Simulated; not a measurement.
# Screening in ZnSnN2 (Pna2_1), part 2 of 2

Aim: the electronic dielectric constant of ZnSnN2 (Pna2_1) by perturbation theory, a sum over states and the RPA step of G0W0.

Linear response on PBE, plane waves, PAW. Known limits of the many-body steps: not at the basis limit; screening runs away on this mesh; d shell near the gap, gap tends to lie low; no spin-orbit coupling; coarse k mesh.

So far. Step 2 (Response to a homogeneous field): One over ε∞ averages 0.11, well under the quarter of exact exchange in PBE0, which by this rule of thumb may open the gap too far.

In doubt: the program warns that the response may not be converged on this k-mesh (step 2), which bears on dielectric and field responses.

**3. Independent-particle spectrum**

The independent-particle spectrum shows where the oscillator strength lies, before excitons and local fields.

This step: independent-particle optics on PBE, plane waves, PAW; PAW set soft_1.

The input, input.yaml:

```yaml
crystal:
  lattice:
    - [5.8542731, 0.0, 0.0]
    - [0.0, 6.7374542, 0.0]
    - [0.0, 0.0, 5.48058331]
  atoms:
    - { symbol: Zn, position: [0.58306262, 0.87494525, 0.99881237] }
    - { symbol: Zn, position: [0.41693738, 0.12505475, 0.49881237] }
    - { symbol: Zn, position: [0.91693738, 0.37494525, 0.49881237] }
    - { symbol: Zn, position: [0.08306262, 0.62505475, 0.99881237] }
    - { symbol: Sn, position: [0.58840042, 0.37506264, 0.9992746] }
    - { symbol: Sn, position: [0.41159958, 0.62493736, 0.4992746] }
    - { symbol: Sn, position: [0.91159958, 0.87506264, 0.4992746] }
    - { symbol: Sn, position: [0.08840042, 0.12493736, 0.9992746] }
    - { symbol: "N", position: [0.58239595, 0.37436694, 0.37835473] }
    - { symbol: "N", position: [0.41760405, 0.62563306, 0.87835473] }
    - { symbol: "N", position: [0.91760405, 0.87436694, 0.87835473] }
    - { symbol: "N", position: [0.08239595, 0.12563306, 0.37835473] }
    - { symbol: "N", position: [0.57971582, 0.87578583, 0.37355931] }
    - { symbol: "N", position: [0.42028418, 0.12421417, 0.87355931] }
    - { symbol: "N", position: [0.92028418, 0.37578583, 0.87355931] }
    - { symbol: "N", position: [0.07971582, 0.62421417, 0.37355931] }
kpoints:
  mp_grid: { grid: [4, 4, 4] }
hamiltonian:
  xc: pbe
  pseudopotentials: { kind: paw, paw: { folder: soft_1 } }
scf:
  occupations: { method: fixed }
  n_extra_bands: 148
output:
  optics: { e_range: [0, 25], de: 0.1, sigma: 0.2 }
```

Command:

```console
$ dft run input.yaml --threads 2 --pin off --max-ram 92160MiB --backend cuda --events-out ev --progress --plain --runs-dir out --devices 1 --max-vram 13GiB
```

Numbers of over 12 decimals in the logs are rounded to 6 here.

What it wrote:

```text
[...]
GPUs: using 1 of 1 available (devices: 1).
[...]
GPU FFT provider: cuFFT
GPU libraries: cuBLAS 13.8.2, cuFFT 12.4.0, cuSOLVER 12.3.4
Crystal: 16 atoms, lattice volume = 216.170 Å³
Basis set: ecut = 420 eV, 4231 PW (Γ)
Bands: 220, of which v1, the nominal top of the filled ones, is band 72 counted from 1 (71 counted from 0)
Symmetry: 4 space group operations
[...]
k-points: 27 of 64 (time reversal used)
[...]
GPU buffer pool allocated for 76800 grid points (all kernels)
[...]
SCF iter   1: F=—  HF=-40449.342239 eV  |F-HF|=—  |Δ(HF+E_count)|=         —  Δρ=8.75e-2  dr2=1.97e1  ethr=3.10e-3  ⟨swp⟩=4.3  Hψ=21183  notcnv=0  defer=3924
[...]
SCF iter  14: F=-40444.202674 eV  HF=-40444.202674 eV  |F-HF|=7.28e-12  |Δ(HF+E_count)|=  5.09e-11  Δρ=6.45e-8  dr2=5.99e-12  ethr=1.00e-12  ⟨swp⟩=15.3  Hψ=51218  notcnv=0
SCF 1 converged in 14 iterations: F = -40444.202674 eV  dr2 = 5.99e-12
[...]
Optics k sum: 0 of 27 k-points
Optics k sum: 2 of 27 k-points
[...]
Optics k sum: 27 of 27 k-points
[...]
SCF converged after 14 iterations
Free energy (F): -40444.202674 eV
[...]
Internal energy: -40444.202674 eV  (E = F + TS)
E sigma→0 (E₀):  -40444.202674 eV
Fermi energy:    9.807703 eV
[...]
--- Band table (eV; the first three rows and the last of 27) ---
  k-point 0: bands = [... 68 lower, 9.0266, 9.7293, 9.7684, 9.8077, 10.0117, 12.6111, 13.4936, 14.1075, ... 144 higher]
  k-point 1: bands = [... 68 lower, 9.0740, 9.1117, 9.6363, 9.6691, 11.3649, 12.6066, 12.9409, 14.0277, ... 144 higher]
  k-point 2: bands = [... 68 lower, 9.3293, 9.3293, 9.3627, 9.3627, 12.3586, 12.3586, 13.2023, 13.2023, ... 144 higher]
  k-point 26: bands = [... 68 lower, 8.4640, 8.4640, 8.6542, 8.6542, 13.4802, 13.4802, 13.5092, 13.5092, ... 144 higher]
```

Run time: 5.4 min. Hardware: 1 × NVIDIA H100 80GB HBM3 (shared by 6 runs) with 2 threads of AMD EPYC 7R13 (Zen 3), shared host; peak memory 4.2 GiB.

This step gave:

```yaml
eps_infinity_without_local_fields_xx_yy_zz: 9.988, 10.31, 10.08
electrons_in_the_f_sum_xx_yy_zz: 93.52, 93.47, 93.19
bands_in_the_explicit_sum_the_static_value_is_completed_to_all_bands: 220
```

The sum gives ε∞ = 9.99, 10.31 and 10.08 without local fields.

The ε₂ has structure finer than the step of the table below, so its rows give means over 1 eV, whole bins alone (the curve runs from 0 to 25 eV). Peaks (eV: height): xx 5.8: 5.94, 7.1: 6.81, 10.1: 6.30; yy 4.3: 5.82, 7.2: 7.01, 10.0: 6.39; zz 4.4: 8.04, 10.1: 7.69.

Independent particles, no local fields, Gaussian width 0.2 eV. Table of ε₂ by photon energy; means over each step:

| photon energy (eV) | xx | yy | zz |
| --- | --- | --- | --- |
| 1 | 2.48 | 2.48 | 2.67 |
| 2 | 2.38 | 2.31 | 2.74 |
| 3 | 2.71 | 2.59 | 2.83 |
| 4 | 4.52 | 4.83 | 4.82 |
| 5 | 5.50 | 4.84 | 6.24 |
| 6 | 5.49 | 5.21 | 6.09 |
| 7 | 6.19 | 6.21 | 5.10 |
| 8 | 5.98 | 6.35 | 4.64 |
| 9 | 5.54 | 5.45 | 5.30 |
| 10 | 5.67 | 5.81 | 6.91 |
| 11 | 4.26 | 4.38 | 4.50 |
| 12 | 2.88 | 2.60 | 2.57 |
| 13 | 1.91 | 1.88 | 1.89 |
| 14 | 1.25 | 1.30 | 1.35 |
| 15 | 0.928 | 1.03 | 0.952 |
| 16 | 0.692 | 0.708 | 0.651 |
| 17 | 0.564 | 0.579 | 0.527 |
| 18 | 0.503 | 0.526 | 0.512 |
| 19 | 0.463 | 0.445 | 0.421 |
| 20 | 0.423 | 0.413 | 0.358 |
| 21 | 0.370 | 0.381 | 0.383 |
| 22 | 0.368 | 0.361 | 0.401 |
| 23 | 0.419 | 0.405 | 0.440 |
| 24 | 0.524 | 0.525 | 0.454 |

Independent particles, no local fields, Gaussian width 0.2 eV. The loss function by photon energy; read off at these points:

| photon energy (eV) | xx | yy | zz |
| --- | --- | --- | --- |
| 0.0 | 0 | 0 | 0 |
| 1.0 | 0.0372 | 0.0385 | 0.0365 |
| 2.0 | 0.0442 | 0.0443 | 0.0478 |
| 3.0 | 0.0427 | 0.0430 | 0.0503 |
| 4.0 | 0.0720 | 0.0640 | 0.0375 |
| 5.0 | 0.0980 | 0.0999 | 0.0981 |
| 6.0 | 0.122 | 0.108 | 0.123 |
| 7.0 | 0.114 | 0.103 | 0.147 |
| 8.0 | 0.153 | 0.146 | 0.178 |
| 9.0 | 0.174 | 0.176 | 0.159 |
| 10.0 | 0.159 | 0.156 | 0.130 |
| 11.0 | 0.205 | 0.183 | 0.160 |
| 12.0 | 0.238 | 0.263 | 0.257 |
| 13.0 | 0.356 | 0.356 | 0.362 |
| 14.0 | 0.459 | 0.496 | 0.443 |
| 15.0 | 0.702 | 0.696 | 0.650 |
| 16.0 | 1.09 | 1.07 | 1.08 |
| 17.0 | 1.74 | 1.63 | 1.77 |
| 18.0 | 1.97 | 1.87 | 1.90 |
| 18.7 | 1.86 | 1.97 | 2.07 |
| 18.8 | 1.86 | 1.96 | 2.09 |
| 19.0 | 1.79 | 1.93 | 2.06 |
| 20.0 | 1.52 | 1.47 | 1.49 |
| 21.0 | 1.13 | 1.18 | 0.959 |
| 22.0 | 0.807 | 0.823 | 0.814 |
| 23.0 | 0.661 | 0.650 | 0.799 |
| 24.0 | 0.809 | 0.781 | 0.813 |
| 24.2 | 0.852 | 0.815 | 0.825 |
| 25.0 | 0.735 | 0.777 | 0.665 |

**4. RPA screening from the G0W0 run**

Now the one-shot GW correction: screening in the RPA, then the self-energy of the levels asked for. This step takes PAW set soft_1 files.

This step: G0W0 on PBE, plane waves, PAW; PAW set soft_1.

input.yaml: that of step 3 with these lines changed.

```diff
@@ -23,3 +23,3 @@
 kpoints:
-  mp_grid: { grid: [4, 4, 4] }
+  mp_grid: { grid: [2, 2, 4] }
 hamiltonian:
@@ -29,4 +29,7 @@
   occupations: { method: fixed }
-  n_extra_bands: 148
-output:
-  optics: { e_range: [0, 25], de: 0.1, sigma: 0.2 }
+gw:
+  n_empty_bands: 1088
+  ecut_chi: 170.0
+  qp_bands: [v4, c4]
+  qp_kpoints: band_edges
+  screening: { model: contour_deformation }
```

What it wrote:

```text
GPUs: using 1 of 1 available (devices: 1).
[...]
GPU FFT provider: cuFFT
GPU libraries: cuBLAS 13.8.2, cuFFT 12.4.0, cuSOLVER 12.3.4
Crystal: 16 atoms, lattice volume = 216.170 Å³
Basis set: ecut = 420 eV, 4231 PW (Γ)
Bands: 88, of which v1, the nominal top of the filled ones, is band 72 counted from 1 (71 counted from 0)
Symmetry: 4 space group operations
[...]
k-points: 12 of 16 (time reversal used)
[...]
8    76     12.9859   -10.4147    -4.3953   -15.0060  0.7389    13.1852    13.1818  root ?
[...]
10    73     12.9408   -11.3739    -4.4430   -16.1267  0.7281    13.2550    13.2505  root
    10    74     13.0093   -11.3208    -4.4874   -16.1291  0.7271    13.3350    13.3302  root
    10    75     13.4039   -10.6539    -4.4711   -15.3893  0.7313    13.6711    13.6682  root
    10    76     13.4141   -10.8193    -4.5075   -15.5994  0.7321    13.6896    13.6867  root
[key lines of the parts left out:]
SCF converged after 11 iterations
Free energy (F): -40444.051426 eV
Fermi energy:    9.821875 eV
```

Elapsed: 88 s, on 1 × NVIDIA H100 80GB HBM3 (shared by 6 runs) with 2 threads; peak memory 4.8 GiB.

Numbers from this step:

```
bands summed                                 : 1160
RPA ε∞ on this mesh (eigenvalues)            : 276.5, 388.7, 627.4
plane waves in the screening matrix          : 1105
G0W0 gap on the mesh                         : 0.7706 eV
k of the valence top                         : 0, 0, 0
k of the conduction bottom                   : 0, 0, 0
starting gap on the mesh                     : 0.1962 eV
least direct G0W0 gap on the computed points : 0.7706 eV
```

The gap on the mesh goes from 0.20 eV to 0.77 eV, a correction of +0.57 eV. Between the two edge states, bare exchange in place of the xc potential would open the gap by 7.41 eV, and correlation takes back 6.84 eV.

Mean over the mesh in bins of 0.25 1/Å. Static inverse dielectric function, diagonal against length of q+G:

| length of q+G (Å⁻¹) | static inverse dielectric function, diagonal |
| --- | --- |
| 0.29 | 0.160 |
| 0.56 | 0.225 |
| 0.76 | 0.275 |
| 1.04 | 0.348 |
| 1.25 | 0.403 |
| 1.50 | 0.468 |
| 1.76 | 0.534 |
| 2.00 | 0.591 |
| 2.25 | 0.646 |
| 2.51 | 0.696 |
| 2.77 | 0.739 |
| 3.00 | 0.772 |
| 3.27 | 0.805 |
| 3.51 | 0.831 |
| 3.75 | 0.854 |
| 3.99 | 0.874 |
| 4.26 | 0.894 |
| 4.50 | 0.909 |
| 4.74 | 0.923 |
| 4.99 | 0.935 |
| 5.25 | 0.946 |
| 5.50 | 0.955 |
| 5.75 | 0.962 |
| 6.01 | 0.969 |
| 6.25 | 0.974 |
| 6.50 | 0.978 |
| 6.65 | 0.981 |

**5. The values together**

Times are wall times on 1 × NVIDIA H100 80GB HBM3 (shared by 6 runs) with 2 threads of AMD EPYC 7R13 (Zen 3), shared host, good to a factor of about two.

| method | mesh | ε∞, low | middle | high | mean | time |
| --- | --- | --- | --- | --- | --- | --- |
| perturbation theory (local fields and xc kernel) | 4×4×4 (response on 1200 points) | 8.91 | 8.94 | 9.19 | 9.01 | 2.8 min |
| sum over states (no local fields) | 4×4×4 | 9.99 | 10.08 | 10.31 | 10.13 | 5.4 min |
| RPA with local fields, on the GW mesh | 2×2×4 | 276.53 | 388.67 | 627.36 | 430.86 | 88 s |

**6. Results**

```yaml
perturbation_theory_local_fields_and_xc_kernel: 8.91, 8.94, 9.19
sum_over_states_no_local_fields: 9.99, 10.08, 10.31
rpa_with_local_fields_on_the_gw_mesh: 276.53, 388.67, 627.36
```

What this shows: Mean Born effective charge: Zn1 2.11, Sn5 3.33, N9 -2.72, N13 -2.72 e. The most distinct maxima of the ε₂ (xx) lie at 5.8, 7.1 and 10.1 eV, the highest at 7.1 eV. The loss function (xx) has its highest peak at 17.9 eV. The sum without local fields gives 10.13 in the mean against 9.01 by perturbation theory; local fields lower ε∞ and the xc kernel gives part of it back, though the sum also carries the error of its own mesh. The RPA values on the 2×2×4 mesh average 47.80 times those of perturbation theory (means 430.86 and 9.01, which can hide unlike anisotropies). Without the xc kernel RPA should lie a little lower; it lies higher here. Perturbation theory sums its response on a denser mesh of its own, so the coarser sum of the GW run is the likely cause. PBE usually puts the gap too low, which tends to raise ε∞. Ions are clamped, so the lattice part of the static constant is not in these numbers.

[Paths, hosts, dates, memory and timing lines, banners, echoed tables and standing remarks are left out of the program output.]

[Logs are printed without paths, hosts, clocks, repeated set-up lines and the standing remarks that a program may print on its own settings, such as how far it seeks lower states.]

[Runs of the session that timed out or met a known fault of the program may be left out.]

[Cells called generated may have been cut or substituted from an entry of the Crystallography Open Database or the Materials Project.]

[Hosts, paths, dates, database ids (printed as entryN), source tags and the programs' standing remarks are cut or masked in the printed files.]
